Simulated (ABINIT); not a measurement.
# AlAs: shift of the fundamental gap against temperature, fitted and tested on a withheld row

System: AlAs, 2 Al and 2 As in the cell, space group P6_3mc. Cell as run: a = 3.969, b = 3.969, c = 6.519 Å, angles 90.0, 90.0, 120.0°, 4 atoms. From the study “Zero-point renormalisation of the gap of AlAs by perturbation theory”.

Method: DFT LDA, scalar-relativistic, plane waves, PseudoDojo norm-conserving pseudopotentials (ABINIT 10.8.3). Settings shared by all rows: cutoff 40 Ha, 18×18×12 k-mesh, fixed occupations, 3×3×2 q-mesh, fine mesh 18×18×12, 28 bands, sternheimer 1, zcut 0.01 eV, froehlich correction on. The last refinement of the mesh changed the shift by +11 meV, so the sum is not converged. Spin–orbit coupling is left out, which can shift and split bands of the heavier elements.

Non-adiabatic Allen-Heine-Cardona theory, fixed cell.

The table, with one value held back:

| temperature (K) | shift of the fundamental gap (meV) |
| --- | --- |
| 0 | -63 |
| 100 | -89 |
| 200 | -127 |
| 300 | -170 |
| 400 | ? |
| 500 | -264 |
| 600 | -312 |
| 700 | -360 |
| 800 | -409 |

**Question.** What shift of the fundamental gap should the row at temperature = 400 K hold? Fit a suitable law to the other rows.

**Law.** In a one-oscillator model the gap shift follows the Bose–Einstein number n = 1/(exp(Θ/T) − 1). A scan over Θ on the fitted rows gives the least misfit at Θ = 160 K, and the rest is a straight line in n. In symbols, ΔE = c0 + c1 n, with shift of the fundamental gap in meV.

**Fit.** Least squares on 8 rows: the means are 2.10283 for n and -224.25 for the value; the sums about the means are Sxx = 20.6709 and Sxy = -1565.05. So c1 = Sxy/Sxx = -75.713 and c0 = -224.25 − c1 × 2.10283 = -65.039.

| temperature (K) | n | computed | fit | computed − fit |
| --- | --- | --- | --- | --- |
| 0 | 0 | -63 | -65.0 | 2.0 |
| 100 | 0.25297 | -89 | -84.2 | -4.8 |
| 200 | 0.81597 | -127 | -126.8 | -0.2 |
| 300 | 1.4192 | -170 | -172.5 | 2.5 |
| 500 | 2.6516 | -264 | -265.8 | 1.8 |
| 600 | 3.2722 | -312 | -312.8 | 0.8 |
| 700 | 3.894 | -360 | -359.9 | -0.1 |
| 800 | 4.5167 | -409 | -407.0 | -2.0 |

An adiabatic single oscillator would have c0 = c1/2 = -37.9 meV; the fit has c0 = -65 meV. The two need not agree: several modes take part, and in a polar crystal a non-adiabatic part adds to the shift at all temperatures.

**Prediction.** At temperature = 400 K, n = 2.0332, so the law predicts -219.0 meV. The computed value is -216 meV, 3.0 above the prediction (1.4 % of it). The row lies between fitted rows, so this is an interpolation. The miss is 1.3 times the rms residual of the fit, 2.3.

Measured cost of this study's runs, whether or not they are used above (ABINIT, LDA, AlAs, 4 atoms, cutoff 40 Ha, q-mesh 3×3×2), all on 4 MPI ranks of Arm Neoverse V1, shared host:

| run | k-mesh | dense mesh | wall time |
| --- | --- | --- | --- |
| phonons and first-order potentials by linear response | 6×6×4 | – | 87 min |
| electron-phonon self-energy | 18×18×12 | 18×18×12 | 7.5 min |

Each time is that of one step. Some steps read the files of earlier runs, which need not all be listed here.

[Hosts, paths, dates, database ids (printed as entryN), source tags and the programs' standing remarks are cut or masked in the printed files.]
